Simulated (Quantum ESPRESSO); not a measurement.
Entries from a set of simulations; values are calculated unless marked as measured. Some values are withheld and marked by numbers in brackets.

### CsCl (Pm-3m): modes at Γ and the response to a field

It takes space group Pm-3m (No. 221, cubic). Conventional cell: a = 3.968 Å, b = 3.968 Å, c = 3.968 Å, α = 90.00°, β = 90.00°, γ = 90.00°. Nearest to Cs lie 8 Cl at 3.44 Å. Nearest to Cl lie 8 Cs at 3.44 Å. Farther neighbours and most contacts between anions are not listed.

```yaml
method: DFT LDA, scalar-relativistic, plane waves, PseudoDojo norm-conserving pseudopotentials
program: Quantum ESPRESSO 7.5
settings_of_one_run: cutoff 56 Ry, 6×6×6 k-mesh, fixed occupations, response threshold 1.00e-18, field response on, q point (0, 0, 0)
notes: Left out of this account: PBE with PseudoDojo NC, since it is gradient-corrected and no frozen-mode check or second program bears its response out; PBEsol with PseudoDojo NC, since it is gradient-corrected and no frozen-mode check or second program bears its response out. What is said of the levels holds for those shown. These are harmonic frequencies at zero temperature: anharmonic shifts and linewidths and thermal expansion are left out. Spin-orbit coupling is left out, which can matter for the heavy elements here.
space_group_after_relaxation: Pm-3m
volume_per_atom: 31.2 Å³
gap_on_the_k_mesh: 4.99 eV
highest_optical_zone_centre_mode_no_lo_to_term: 111.3 cm⁻¹
highest_mode_moved_by_the_lo_to_term: [1]
mean_high_frequency_dielectric_constant: 3.17
largest_born_charge_in_size_third_of_the_trace: 1.35 e
mean_static_dielectric_constant: 7.32
imaginary_optical_modes_at_the_zone_centre_no_q_mesh_in_this_session: none
```

Fill in the bracketed values.

[1] highest mode moved by the LO-TO term (CsCl): 169.2 cm⁻¹. Along the directions run, the highest mode that the macroscopic field moves lies at 169 cm⁻¹.

Wall times in the study that this comes from, which may hold more runs than are used here (LDA, CsCl, 2 atoms), on shared hosts:

| program | run | k-mesh | cutoff | hardware | runs | wall time |
| --- | --- | --- | --- | --- | --- | --- |
| Quantum ESPRESSO's pw.x | SCF | 4×4×4 | 56 Ry | 4 MPI ranks of Intel Xeon Platinum 8488C (Sapphire Rapids) | 1 | 3.1 s |
| Quantum ESPRESSO's pw.x | cell relaxation | 6×6×6 | 67 Ry | 4 MPI ranks of Intel Xeon Platinum 8488C (Sapphire Rapids) | 1 | 29 s |
| Quantum ESPRESSO's pw.x | SCF | 6×6×6 | 56 Ry | 4 MPI ranks of Intel Xeon Platinum 8488C (Sapphire Rapids) | 1 | 3.5 s |
| Quantum ESPRESSO's ph.x | phonons by linear response | 6×6×6 | 56 Ry | 4 MPI ranks of Intel Xeon Platinum 8488C (Sapphire Rapids) | 1 | 31 s |
| Quantum ESPRESSO's dynmat.x | zone-centre modes, IR and Raman | 6×6×6 | 56 Ry | 1 thread of Intel Xeon Platinum 8488C (Sapphire Rapids) | 2 | 0.6 to 0.61 s each |

Each time is that of one step. Some steps read the files of earlier runs, which need not all be listed here.

[Host names and launcher messages were left out of these logs when they were recorded.]

[Logs are printed without paths, hosts, clocks, repeated set-up lines and the standing remarks that a program may print on its own settings, such as how far it seeks lower states.]

[Hosts, paths, dates, database ids (printed as entryN), source tags and the programs' standing remarks are cut or masked in the printed files.]
